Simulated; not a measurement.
# CaMn2P2: how far a computed U hangs on its recipe, part 2 of 2

Aim: a Hubbard U for Mn in CaMn2P2 from linear response, and how it converges.

functionals named at each step; plane waves, collinear spin, no spin–orbit coupling.

So far, computed U (eV): step 4 (PBE, one cell) 3.76; step 5 (PBE, q-mesh 2×2×1) 4.11.

In doubt: warnings of the run leave room for a lower electronic state (steps 4, 6), so energies may not be the lowest and differences between runs may mislead.

## 6. PBE, shifted q-mesh 2×2×1

Level of this step: PBE with U on Mn d by linear response, ortho-atomic projectors.

A mesh of wavevectors stands for a supercell in which the shifted site is farther from its images; shifted off q = 0, it leaves out the wavevector at which all images move together.

Contents of input.yaml:

```yaml
crystal:
  lattice:
    - [3.794554727, 0.0, 0.0]
    - [-1.897277364, 3.28618079, 0.0]
    - [0.0, 0.0, 6.781744]
  atoms:
    - { symbol: Ca, position: [0.0, 0.0, 0.0] }
    - { symbol: Mn, position: [0.333333333, 0.666666667, 0.61665], spin: 2.1 }
    - { symbol: Mn, position: [0.666666667, 0.333333333, 0.38335], spin: 2.1 }
    - { symbol: P, position: [0.666666667, 0.333333333, 0.718005] }
    - { symbol: P, position: [0.333333333, 0.666666667, 0.281995] }
magnetization:
  spin_polarized: true
kpoints:
  mp_grid: { grid: [8, 8, 4] }
hamiltonian:
  xc: pbe
  hubbard:
    sites: [{ species: Mn, l: d, u_eff: linear-response }]
    projectors: ortho-atomic
    lr: { qmesh: [2, 2, 1], qmesh_shift: [0.5, 0.5, 0.5] }
scf:
  occupations: { method: fermi_dirac, width: 0.1 }
output:
  eigenvalues: true
```

Launch:

```
$ dft run input.yaml --threads 4 --pin off --max-ram 8192MiB --backend cpu --events-out ev --progress --plain --runs-dir out
```

Numbers of over 12 decimals in the logs are rounded to 6 here.

The log of the run:

```text
[...]
LR-U cycle 1: input U_eff = [0.000, 0.000] eV
Crystal: 5 atoms, lattice volume = 84.566 Å³
Basis set: ecut = 420 eV, 1643 PW (Γ)
Bands: 33, of which v1, the nominal top of the filled ones, is band 25 counted from 1 (24 counted from 0)
Symmetry: 12 space group operations
[...]
k-points: 35 of 256
[...]
Starting moments: Σ|m| = 4.2 μB on 2 of 5 sites
[...]
k-point 1 ↑: bands = [... 21 lower, 6.3395, 7.0013, 7.0013, 7.0997, 11.5442, 11.8490, 11.8490, 12.8723, ... 4 higher]
  k-point 2 ↑: bands = [... 21 lower, 6.5844, 6.9856, 6.9856, 7.4135, 10.7974, 12.2115, 12.2115, 12.3256, ... 4 higher]
  k-point 34 ↓: bands = [... 21 lower, 12.2113, 12.2236, 12.5611, 13.0235, 13.7161, 13.8258, 14.6608, 14.8009, ... 4 higher]
Occupation matrices written to <dir>
[key lines of the parts left out:]
SCF converged after 104 iterations
Magnetization: 8.7157 μB (29.3578 up, 20.6422 down)
Free energy (F): -11123.749000 eV
Fermi energy:    11.732846 eV
```

Wall time 3.2 min (4 threads of Arm Neoverse V1, shared host); peak memory 1.6 GiB; 13 min of CPU time.

The response of each shell:

```csv
site,electrons,χ₀ (1/eV),χ (1/eV),U (eV)
Mn2 and 1 alike,6.065,-1.580,-0.2128,4.19
```

For Mn2 the on-site elements alone give 1/χ₀ − 1/χ = 4.07 eV, the inverses of the full matrices 4.19 eV, and the program reports 4.19 eV. The state, moments and gap printed next belong to the closing SCF at this U.

Numbers from this step:

| Property | Result |
| --- | --- |
| magnetization | 8.716 μB |
| final state | ferromagnetic |
| largest moment | 3.744 μB |

U on Mn is 4.19 eV here against 4.11 eV (+2 %) in the run that differs in the way the response is sampled alone (PBE, q-mesh 2×2×1), at 2.4 times its CPU time. Only one of the two values carries the program's interpolation, which is part of the difference.

## 7. PBE, one cell, self-consistent

The one-shot value comes from a state without U, which may be far from the corrected one. Cycling feeds each U back until it stands.

input.yaml: that of step 6 with these lines changed.

```diff
@@ -18,5 +18,5 @@
   hubbard:
-    sites: [{ species: Mn, l: d, u_eff: linear-response }]
+    sites: [{ species: Mn, l: d, u_eff: self-consistent }]
     projectors: ortho-atomic
-    lr: { qmesh: [2, 2, 1], qmesh_shift: [0.5, 0.5, 0.5] }
+    lr: { max_cycles: 12 }
 scf:
```

The log of the run:

```text
Engine: dft, aarch64-unknown-linux-gnu
Pseudopotentials: kind: paw
Pseudopotential: Ca, paw, valence charge 10, recommended cutoff 420 eV (normal), Ca.paw
Pseudopotential: Mn, paw, valence charge 15, recommended cutoff 420 eV (normal), Mn.paw
Pseudopotential: P, paw, valence charge 5, recommended cutoff 420 eV (normal), P.paw
Functional definition: PBE
  parameter kappa = 0.804
  parameter beta = 0.066725
[...]
[key lines of the parts left out:]
Magnetization: 6.3788 μB (28.1894 up, 21.8106 down)
Free energy (F): -11124.901024 eV
Fermi energy:    11.284422 eV
```

Elapsed: 3.5 min, on 4 threads; peak memory 0.61 GiB.

No converged result was reached; the numbers in the log don't describe the system.

The program's message: “Error: did not converge after 100 iterations: onsite_residual = 2.07e-3 (threshold 1.00e-11), under the density mixer `msr1`, which `scf.mixing.algorithm: auto` chose by the deck's other keys (type `s …”

## 8. PBE, q-mesh 2×2×1, rVV10 dispersion

A mesh of wavevectors stands for a supercell in which the shifted site is farther from its images. Changed on purpose: rVV10 dispersion.

input.yaml: that of step 7 with these lines changed.

```diff
@@ -18,5 +18,6 @@
   hubbard:
-    sites: [{ species: Mn, l: d, u_eff: self-consistent }]
+    sites: [{ species: Mn, l: d, u_eff: linear-response }]
     projectors: ortho-atomic
-    lr: { max_cycles: 12 }
+    lr: { qmesh: [2, 2, 1] }
+  dispersion: rvv10
 scf:
```

The log of the run:

```text
Error: inconsistent input (hamiltonian.dispersion, hamiltonian.xc): `dispersion: rvv10` has no transferable b for PBE exchange — Sabatini et al. (2013) fitted b=6.3 to rPW86, and the PBE refits of Peng & Perdew (2017) are task-dependent (b=6.6 S22 / b=10.0 layered). Use `xc: {exchange: rpw86, correlation: pbe}` for the original rVV10 or `xc: r2scan` for the r²SCAN+rVV10 pairing
```

Wall time 0.02 s (4 threads); peak memory 0.029 GiB.

The input was rejected at the start.

The program's message: “Error: inconsistent input (hamiltonian.dispersion, hamiltonian.xc): `dispersion: rvv10` has no transferable b for PBE exchange — Sabatini et al. (2013) fitted b=6.3 to rPW86, and the PBE refits of Pen …”

## 9. PBE, q-mesh 2×2×1, self-consistent

The one-shot value comes from a state without U, which may be far from the corrected one. Cycling feeds each U back until it stands.

input.yaml: that of step 8 with these lines changed.

```diff
@@ -18,6 +18,5 @@
   hubbard:
-    sites: [{ species: Mn, l: d, u_eff: linear-response }]
+    sites: [{ species: Mn, l: d, u_eff: self-consistent }]
     projectors: ortho-atomic
-    lr: { qmesh: [2, 2, 1] }
-  dispersion: rvv10
+    lr: { qmesh: [2, 2, 1], max_cycles: 10 }
 scf:
```

The log of the run:

```text
[...]
LR-U cycle 1: input U_eff = [0.000, 0.000] eV
Crystal: 5 atoms, lattice volume = 84.566 Å³
Basis set: ecut = 420 eV, 1643 PW (Γ)
Bands: 33, of which v1, the nominal top of the filled ones, is band 25 counted from 1 (24 counted from 0)
Symmetry: 12 space group operations
[...]
k-points: 35 of 256
[...]
Starting moments: Σ|m| = 4.2 μB on 2 of 5 sites
[...]
k-point 1 ↑: bands = [... 21 lower, 6.6234, 7.2925, 7.3048, 7.3048, 11.5778, 11.8950, 11.8950, 12.9113, ... 4 higher]
  k-point 2 ↑: bands = [... 21 lower, 6.8120, 7.2879, 7.2879, 7.4875, 10.8499, 12.2355, 12.2355, 12.3851, ... 4 higher]
  k-point 34 ↓: bands = [... 21 lower, 12.0651, 12.1093, 12.3871, 12.8955, 13.5710, 13.6735, 14.5312, 14.6656, ... 4 higher]
Occupation matrices written to <dir>
[key lines of the parts left out:]
SCF converged after 37 iterations
Magnetization: 8.5232 μB (29.2616 up, 20.7384 down)
Free energy (F): -11124.084931 eV
Fermi energy:    11.709131 eV
```

Elapsed: 3.8 min, on 4 threads; peak memory 1.2 GiB; 15 min of CPU time.

U by cycle:

```csv
cycle,U put in (eV),largest change (eV)
1,0,4.1
2,4.11,0.33
3,3.78,0.025
4,3.76,0.0056
```

The response of each shell:

```csv
site,electrons,χ₀ (1/eV),χ (1/eV),U (eV)
Mn2 and 1 alike,5.613,-0.4235,-0.1628,3.75
```

For Mn2 the on-site elements alone give 1/χ₀ − 1/χ = 3.78 eV, the inverses of the full matrices 3.70 eV, and the program reports 3.75 eV, after an interpolation towards a dense mesh that it makes on unshifted meshes and on single cells of several shells. The state, moments and gap printed next belong to the closing SCF at this U.

Read from the output:

| Quantity | Value |
| --- | --- |
| magnetization | 8.523 μB |
| final state | ferromagnetic |
| largest moment | 3.673 μB |

U on Mn is 3.75 eV here against 4.11 eV (-9 %) in the run that differs in self-consistency alone (PBE, q-mesh 2×2×1), at 2.9 times its CPU time.

## 10. All values together

```csv
run,k-mesh,state of the response,U(Mn) (eV),largest moment at that U (μB),CPU time
PBE,10×10×5,-,0,1.86,29 s
"PBE, one cell",8×8×4,chosen order,3.76,3.67,4.9 min
"PBE, q-mesh 2×2×1",8×8×4,chosen order,4.11,3.73,5.1 min
"PBE, shifted q-mesh 2×2×1",8×8×4,chosen order,4.19,3.74,13 min
"PBE, q-mesh 2×2×1, self-consistent",8×8×4,chosen order,3.75,3.67,15 min
```

## 11. What came out

```
U(Mn), one-shot value on the finest mesh : 4.19 eV
U(Mn), self-consistent (q-mesh 2×2×1)    : 3.75 eV
range of U(Mn) over these recipes        : 3.75 to 4.19 eV
```

Linear response puts U for Mn in CaMn2P2 at 4.2 eV (PBE, shifted q-mesh 2×2×1), and the recipes tried spread from 3.8 to 4.2 eV. The cheapest one-shot value (PBE, one cell) is 3.76 eV and that on the finest mesh (PBE, shifted q-mesh 2×2×1) 4.19 eV, -10 % apart, at 2.5 times the CPU time. Iterating U to self-consistency took 4 cycles and ends at 3.75 eV, against 4.11 eV in one shot on the same sampling. The magnetic states on which the responses were measured: chosen order; 2 starts finished among the 2 run to choose the order.

1 further run of the session is left out of this account and of its counts and ranges: runs hit by known faults of a program or its files, repeats, responses too ill-conditioned to give a U, cells squeezed past sense, harmless faults, or fits whose shells could not be counted again from the structure.

[Logs and program files are shortened in this print: banners, set-up blocks, solver, clock and traceback lines can be left out without a mark of their own.]

[Logs are printed without paths, hosts, clocks, repeated set-up lines and the standing remarks that a program may print on its own settings, such as how far it seeks lower states.]

[Hosts, paths, dates, database ids (printed as entryN), source tags and the programs' standing remarks are cut or masked in the printed files.]

[Where a cell is said to come from a database of computed structures, the database is the Materials Project.]
